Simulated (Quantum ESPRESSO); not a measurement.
# H (I4/mmm): potentials for phonons

Wanted: the same phonon run on H (I4/mmm) at several levels.

Main program and level: Quantum ESPRESSO 7.5; DFT LDA, scalar-relativistic, plane waves, PseudoDojo norm-conserving pseudopotentials.

## (1) The structure

It takes space group I4/mmm (No. 139, tetragonal). Conventional cell: a = 3.383 Å, b = 3.383 Å, c = 4.117 Å, α = 90.00°, β = 90.00°, γ = 90.00°. Nearest to H lie 1 H at 0.74 Å.

Structure file:

```cif
data_structure
_symmetry_space_group_name_H-M 'I4/mmm'
_symmetry_Int_Tables_number 139
_cell_length_a 3.3831
_cell_length_b 3.3831
_cell_length_c 4.1169
_cell_angle_alpha 90.000
_cell_angle_beta 90.000
_cell_angle_gamma 90.000
_cell_volume 47.12
loop_
_atom_site_label
_atom_site_type_symbol
_atom_site_symmetry_multiplicity
_atom_site_Wyckoff_symbol
_atom_site_fract_x
_atom_site_fract_y
_atom_site_fract_z
_atom_site_occupancy
H1 H 4 e 0.00000 0.00000 0.90986 1
```

## (2) A probe with smearing

A cheap run with smearing and empty bands tells whether the crystal has a gap, which decides between fixed occupations and smearing later on.

probe.in reads:

```
&control
   calculation = 'scf'
   prefix = 'x'
   outdir = './tmp'
   pseudo_dir = './pseudo'
   tprnfor = .true.
   tstress = .true.
   verbosity = 'high'
/
&system
   ibrav = 0
   nat = 2
   ntyp = 1
   ecutwfc = 74.0
   occupations = 'smearing'
   smearing = 'gaussian'
   degauss = 0.01
/
&electrons
   conv_thr = 1.0d-07
   mixing_beta = 0.7
   electron_maxstep = 100
/
ATOMIC_SPECIES
 H       1.0080  H.upf
CELL_PARAMETERS angstrom
    -1.691534470    1.691534470    2.058473990
     1.691534470   -1.691534470    2.058473990
     1.691534470    1.691534470   -2.058473990
ATOMIC_POSITIONS crystal
 H      0.909862290   0.909862290   0.000000000
 H      0.090137710   0.090137710   0.000000000
K_POINTS automatic
 8 8 8 0 0 0
```

Launch:

```bash
$ OMP_NUM_THREADS=1 mpirun -n 4 pw.x -nk 4 -in probe.in > probe.out
```

Log:

```text
[banners, grids, parts of the stress and lines that vanish by symmetry left out]
Program PWSCF v.7.5
     Message from routine setup:
     using ibrav=0 with symmetry is DISCOURAGED, use correct ibrav instead
[...]
kinetic-energy cutoff     =      74.0000  Ry
     charge density cutoff     =     296.0000  Ry
     scf convergence threshold =      1.0E-07
[...]
Exchange-correlation= SLA  PW   NOGX NOGC
                           (   1   4   0   0   0   0   0)
[...]
16 Sym. Ops., with inversion, found
[...]
(     0          1          0      )
                  (     0          0          1      )
[...]
( -0.0000000  1.0000000 -0.0000000 )
                  ( -0.0000000 -0.0000000  1.0000000 )
[...]
(     1          0          0      )
                  (    -1         -1         -1      )
[...]
( -0.0000000  0.0000000 -1.0000000 )
[...]
(    -1         -1         -1      )
                  (     0          1          0      )
[...]
( -1.0000000 -0.0000000  0.0000000 )
                  (  0.0000000  0.0000000 -1.0000000 )
[...]
number of k points=    59  Gaussian smearing, width (Ry)=  0.0100
[...]
End of self-consistent calculation
[...]
the Fermi energy is    -4.5565 ev
!    total energy              =      -2.28029613 Ry
[...]
convergence has been achieved in   4 iterations
[...]
atom    1 type  1   force =     0.00000000   -0.00000000   -0.03566148
     atom    2 type  1   force =    -0.00000000    0.00000000    0.03566148
[...]
Total force =     0.050433     Total SCF correction =     0.000072
[...]
total   stress  (Ry/bohr**3)                   (kbar)     P=        8.33
[...]
XML data file, charge density, pseudopotentials, collected wavefunctions

   JOB DONE.
```

Run time: 1.6 s. Hardware: 4 MPI ranks of Arm Neoverse V2, shared host; 6 s of CPU time.

Numbers from this step:

- volume per atom: 11.78 Å³
- pressure: 0.8333 GPa
- gap on the k-mesh: 8.312 eV

A gap of 8.3 eV opens on this mesh, so the crystal is taken as an insulator; the start stands at 0.83 GPa.

## (3) Relaxation

Frequencies change by per cents with a per cent of volume, so the structure is first brought to rest at this level of theory.

relax.in reads:

```
&control
   calculation = 'vc-relax'
   prefix = 'x'
   outdir = './tmp'
   pseudo_dir = './pseudo'
   tprnfor = .true.
   tstress = .true.
   forc_conv_thr = 2.0d-05
   etot_conv_thr = 1.0d-07
   nstep = 40
/
&system
   ibrav = 0
   nat = 2
   ntyp = 1
   ecutwfc = 74.0
   occupations = 'fixed'
   nbnd = 3
/
&electrons
   conv_thr = 1.0d-11
   mixing_beta = 0.7
   electron_maxstep = 100
/
&ions
/
&cell
   press_conv_thr = 0.2
/
ATOMIC_SPECIES
 H       1.0080  H.upf
CELL_PARAMETERS angstrom
    -1.691534470    1.691534470    2.058473990
     1.691534470   -1.691534470    2.058473990
     1.691534470    1.691534470   -2.058473990
ATOMIC_POSITIONS crystal
 H      0.909862290   0.909862290   0.000000000
 H      0.090137710   0.090137710   0.000000000
K_POINTS automatic
 10 10 10 0 0 0
```

Launch:

```bash
$ OMP_NUM_THREADS=1 mpirun -n 4 pw.x -nk 4 -in relax.in > relax.out
```

Log:

```text
[banners, grids, parts of the stress and lines that vanish by symmetry left out]
[banner, memory and clock lines left out]
Program PWSCF v.7.5

[...]
kinetic-energy cutoff     =      74.0000  Ry
     charge density cutoff     =     296.0000  Ry
     scf convergence threshold =      1.0E-11
[...]
energy convergence thresh.=      1.0E-07
     force convergence thresh. =      2.0E-05
     press convergence thresh. =      2.0E-01
     Exchange-correlation= SLA  PW   NOGX NOGC
                           (   1   4   0   0   0   0   0)
[...]
16 Sym. Ops., with inversion, found
[...]
number of k points=   102
[...]
End of self-consistent calculation
[...]
highest occupied, lowest unoccupied level (ev):    -7.8360    0.4749
!    total energy              =      -2.28029617 Ry
[...]
convergence has been achieved in   6 iterations
[...]
atom    1 type  1   force =     0.00000000    0.00000000   -0.03572298
     atom    2 type  1   force =    -0.00000000   -0.00000000    0.03572298
     Total force =     0.050520     Total SCF correction =     0.000000
[...]
total   stress  (Ry/bohr**3)                   (kbar)     P=        8.26
[...]
number of bfgs steps    =   0
[...]
CELL_PARAMETERS (angstrom)
[...]
ATOMIC_POSITIONS (crystal)
H                0.9052705910        0.9052705910       -0.0000000000
H                0.0947294090        0.0947294090       -0.0000000000
[...]
New effective cutoffs (rho, wfc):  296.32   74.18
[...]
End of self-consistent calculation
[...]
highest occupied, lowest unoccupied level (ev):    -7.5585    0.3097
!    total energy              =      -2.28087279 Ry
[...]
convergence has been achieved in   5 iterations
[...]
atom    1 type  1   force =    -0.00000000   -0.00000000    0.01841645
     atom    2 type  1   force =     0.00000000    0.00000000   -0.01841645
     Total force =     0.026045     Total SCF correction =     0.000001
[...]
total   stress  (Ry/bohr**3)                   (kbar)     P=      -15.95
[...]
number of bfgs steps    =   1
[...]
CELL_PARAMETERS (angstrom)
[...]
ATOMIC_POSITIONS (crystal)
H                0.9067704536        0.9067704536       -0.0000000000
H                0.0932295464        0.0932295464       -0.0000000000
[...]
New effective cutoffs (rho, wfc):  296.84   74.31
[...]
End of self-consistent calculation
[...]
highest occupied, lowest unoccupied level (ev):    -7.6423    0.3720
!    total energy              =      -2.28119537 Ry
[...]
convergence has been achieved in   5 iterations
[...]
atom    1 type  1   force =     0.00000000    0.00000000    0.00103086
     atom    2 type  1   force =    -0.00000000   -0.00000000   -0.00103086
     Total force =     0.001458     Total SCF correction =     0.000000
[...]
total   stress  (Ry/bohr**3)                   (kbar)     P=       -7.90
[...]
number of bfgs steps    =   2
[...]
CELL_PARAMETERS (angstrom)
[...]
ATOMIC_POSITIONS (crystal)
[...]
New effective cutoffs (rho, wfc):  297.74   74.54
[...]
End of self-consistent calculation
[...]
highest occupied, lowest unoccupied level (ev):    -7.6417    0.3847
!    total energy              =      -2.28123111 Ry
[...]
atom    1 type  1   force =     0.00000000    0.00000000    0.00055712
     atom    2 type  1   force =    -0.00000000   -0.00000000   -0.00055712
     Total force =     0.000788     Total SCF correction =     0.000000
[...]
total   stress  (Ry/bohr**3)                   (kbar)     P=       -0.51
[...]
number of bfgs steps    =  26
[...]
highest occupied, lowest unoccupied level (ev):    -6.1321    1.0664
!    total energy              =      -2.28351746 Ry
[...]
convergence has been achieved in   4 iterations
[...]
atom    1 type  1   force =     0.00000000    0.00000000    0.00043648
     atom    2 type  1   force =    -0.00000000   -0.00000000   -0.00043648
     Total force =     0.000617     Total SCF correction =     0.000000
[...]
total   stress  (Ry/bohr**3)                   (kbar)     P=       -0.40
[...]
number of bfgs steps    =  27
[...]
highest occupied, lowest unoccupied level (ev):    -6.1265    1.0670
!    total energy              =      -2.28351764 Ry
[...]
convergence has been achieved in   4 iterations
[...]
atom    1 type  1   force =     0.00000000    0.00000000    0.00028516
     atom    2 type  1   force =    -0.00000000   -0.00000000   -0.00028516
     Total force =     0.000403     Total SCF correction =     0.000000
[...]
total   stress  (Ry/bohr**3)                   (kbar)     P=       -0.26
[...]
number of bfgs steps    =  28
[...]
New effective cutoffs (rho, wfc):  427.93  107.10
[...]
highest occupied, lowest unoccupied level (ev):    -6.1182    1.0680
!    total energy              =      -2.28351777 Ry
[...]
convergence has been achieved in   4 iterations
[...]
Total force =     0.000088     Total SCF correction =     0.000000
[...]
total   stress  (Ry/bohr**3)                   (kbar)     P=       -0.06
[...]
number of bfgs steps    =  29
[...]
CELL_PARAMETERS (angstrom)
[...]
ATOMIC_POSITIONS (crystal)
[...]
New effective cutoffs (rho, wfc):  427.88  107.09
[...]
End of self-consistent calculation
[...]
highest occupied, lowest unoccupied level (ev):    -6.1160    1.0682
!    total energy              =      -2.28351777 Ry
[...]
convergence has been achieved in   4 iterations
[...]
Total force =     0.000000     Total SCF correction =     0.000000
[...]
total   stress  (Ry/bohr**3)                   (kbar)     P=        0.00
[...]
bfgs converged in  31 scf cycles and  30 bfgs steps
[...]
End of BFGS Geometry Optimization
     Final enthalpy           =      -2.2835177740 Ry
     File ./tmp/x.bfgs deleted, as requested
[...]
CELL_PARAMETERS (angstrom)
[...]
ATOMIC_POSITIONS (crystal)
H                0.9001808384        0.9001808384        0.0000000000
H                0.0998191616        0.0998191616        0.0000000000
[...]
Final scf calculation at the relaxed structure.
[...]
kinetic-energy cutoff     =      74.0000  Ry
     charge density cutoff     =     296.0000  Ry
     scf convergence threshold =      1.3E-13
[...]
press convergence thresh. =      2.0E-01
     Exchange-correlation= SLA  PW   NOGX NOGC
                           (   1   4   0   0   0   0   0)
[...]
16 Sym. Ops., with inversion, found
[...]
number of k points=   102
[...]
End of self-consistent calculation
[...]
highest occupied, lowest unoccupied level (ev):    -6.1158    1.0683
!    total energy              =      -2.28349379 Ry
[...]
convergence has been achieved in   7 iterations
[...]
atom    1 type  1   force =    -0.00000000   -0.00000000   -0.00000744
     atom    2 type  1   force =     0.00000000    0.00000000    0.00000744
     Total force =     0.000011     Total SCF correction =     0.000000
[...]
total   stress  (Ry/bohr**3)                   (kbar)     P=       -0.30
[...]
XML data file, charge density, pseudopotentials, collected wavefunctions
```

Elapsed: 30 s, on 4 MPI ranks; 2 min of CPU time.

Relaxation path (22 of 32):

| step | energy less that of the first step (eV) | largest force (eV/Å) | pressure (GPa) | volume (Å³) |
| --- | --- | --- | --- | --- |
| 1 | 0.0000 | 0.9185 | 0.83 | 23.56 |
| 2 | -0.0078 | 0.4735 | -1.59 | 23.66 |
| 4 | -0.0127 | 0.0390 | -0.67 | 23.43 |
| 5 | -0.0134 | 0.0835 | -0.60 | 23.27 |
| 7 | -0.0157 | 0.1687 | -0.44 | 22.70 |
| 8 | -0.0178 | 0.2192 | -0.34 | 22.20 |
| 10 | -0.0250 | 0.3585 | -0.01 | 20.39 |
| 11 | -0.0305 | 0.4601 | 0.34 | 18.86 |
| 13 | -0.0381 | 0.5646 | 1.35 | 15.62 |
| 14 | -0.0409 | 0.3711 | 1.04 | 15.18 |
| 16 | -0.0432 | 0.0105 | 0.00 | 15.26 |
| 17 | -0.0432 | 0.0177 | -0.03 | 15.27 |
| 19 | -0.0433 | 0.0309 | -0.07 | 15.28 |
| 20 | -0.0433 | 0.0377 | -0.09 | 15.28 |
| 22 | -0.0434 | 0.0516 | -0.14 | 15.30 |
| 23 | -0.0436 | 0.0564 | -0.15 | 15.30 |
| 25 | -0.0438 | 0.0386 | -0.12 | 15.30 |
| 26 | -0.0438 | 0.0243 | -0.08 | 15.29 |
| 28 | -0.0438 | 0.0112 | -0.04 | 15.27 |
| 29 | -0.0438 | 0.0073 | -0.03 | 15.26 |
| 31 | -0.0438 | 0.0000 | 0.00 | 15.25 |
| 32 | -0.0435 | 0.0002 | -0.03 | 15.25 |

| cell as run | before | after | change |
| --- | --- | --- | --- |
| a (Å) | 3.156 | 2.770 | -12.2 % |
| b (Å) | 3.156 | 2.770 | -12.2 % |
| c (Å) | 3.156 | 2.770 | -12.2 % |
| α (°) | 115.18 | 119.00 | +3.3 % |
| β (°) | 115.18 | 119.00 | +3.3 % |
| γ (°) | 98.58 | 91.74 | -6.9 % |
| volume (Å³/atom) | 11.78 | 7.62 | -35.3 % |

The atoms that moved most (Å, as changes of fractional coordinates times the final cell):

| atom | dx | dy | dz | length |
| --- | --- | --- | --- | --- |
| H1 | 0.000 | 0.000 | -0.037 | 0.037 |
| H2 | 0.000 | 0.000 | 0.037 | 0.037 |

Final coordinates:

```
H
1.0
    -1.40589    1.40589    1.92867
     1.40589   -1.40589    1.92867
     1.40589    1.40589   -1.92867
H
2
Direct
  0.90018 0.90018 0.00000
  0.09982 0.09982 0.00000
```

The last row of the table of steps is pw.x's closing run on a basis chosen anew for the final cell, so its energy can jump.

Read from the output:

```yaml
volume_per_atom: 7.624 Å³
pressure: -0.03 GPa
gap_on_the_k_mesh: 7.184 eV
```

The volume changes by -35.3 % from the cell with which this run began.

## (4) Self-consistent run for the response

The response is built on this ground state, so it is converged far tighter than an energy would need. With a gap, occupations are fixed, which also allows the response to an electric field.

scf.in reads:

```
&control
   calculation = 'scf'
   prefix = 'x'
   outdir = './tmp'
   pseudo_dir = './pseudo'
   tprnfor = .true.
   tstress = .true.
/
&system
   ibrav = 0
   nat = 2
   ntyp = 1
   ecutwfc = 74.0
   occupations = 'fixed'
   nbnd = 3
/
&electrons
   conv_thr = 1.0d-12
   mixing_beta = 0.7
   electron_maxstep = 100
/
ATOMIC_SPECIES
 H       1.0080  H.upf
CELL_PARAMETERS angstrom
    -1.405886566    1.405886566    1.928668408
     1.405886566   -1.405886566    1.928668408
     1.405886566    1.405886566   -1.928668408
ATOMIC_POSITIONS crystal
 H      0.900180838   0.900180838   0.000000000
 H      0.099819162   0.099819162   0.000000000
K_POINTS automatic
 12 12 12 0 0 0
```

Launch:

```bash
$ OMP_NUM_THREADS=1 mpirun -n 4 pw.x -nk 4 -in scf.in > scf.out
```

Log:

```text
[banners, grids, parts of the stress and lines that vanish by symmetry left out]
[banner, memory and clock lines left out]
Program PWSCF v.7.5

[...]
kinetic-energy cutoff     =      74.0000  Ry
     charge density cutoff     =     296.0000  Ry
     scf convergence threshold =      1.0E-12
[...]
Exchange-correlation= SLA  PW   NOGX NOGC
                           (   1   4   0   0   0   0   0)
[...]
16 Sym. Ops., with inversion, found
[...]
number of k points=   163
[...]
End of self-consistent calculation
[...]
highest occupied, lowest unoccupied level (ev):    -6.1158    1.0683
!    total energy              =      -2.28349383 Ry
[...]
convergence has been achieved in   7 iterations
[...]
atom    1 type  1   force =     0.00000000    0.00000000   -0.00000768
     atom    2 type  1   force =    -0.00000000   -0.00000000    0.00000768
     Total force =     0.000011     Total SCF correction =     0.000000
[...]
total   stress  (Ry/bohr**3)                   (kbar)     P=       -0.30
[...]
XML data file, charge density, pseudopotentials, collected wavefunctions
```

Wall time 2.1 s (4 MPI ranks).

The cell stands at -0.03 GPa, close enough for phonons.

[end of part 1 of 3]

[Host names and launcher messages were left out of these logs when they were recorded.]

[Logs are printed without paths, hosts, clocks, repeated set-up lines and the standing remarks that a program may print on its own settings, such as how far it seeks lower states.]

[Hosts, paths, dates, database ids (printed as entryN), source tags and the programs' standing remarks are cut or masked in the printed files.]
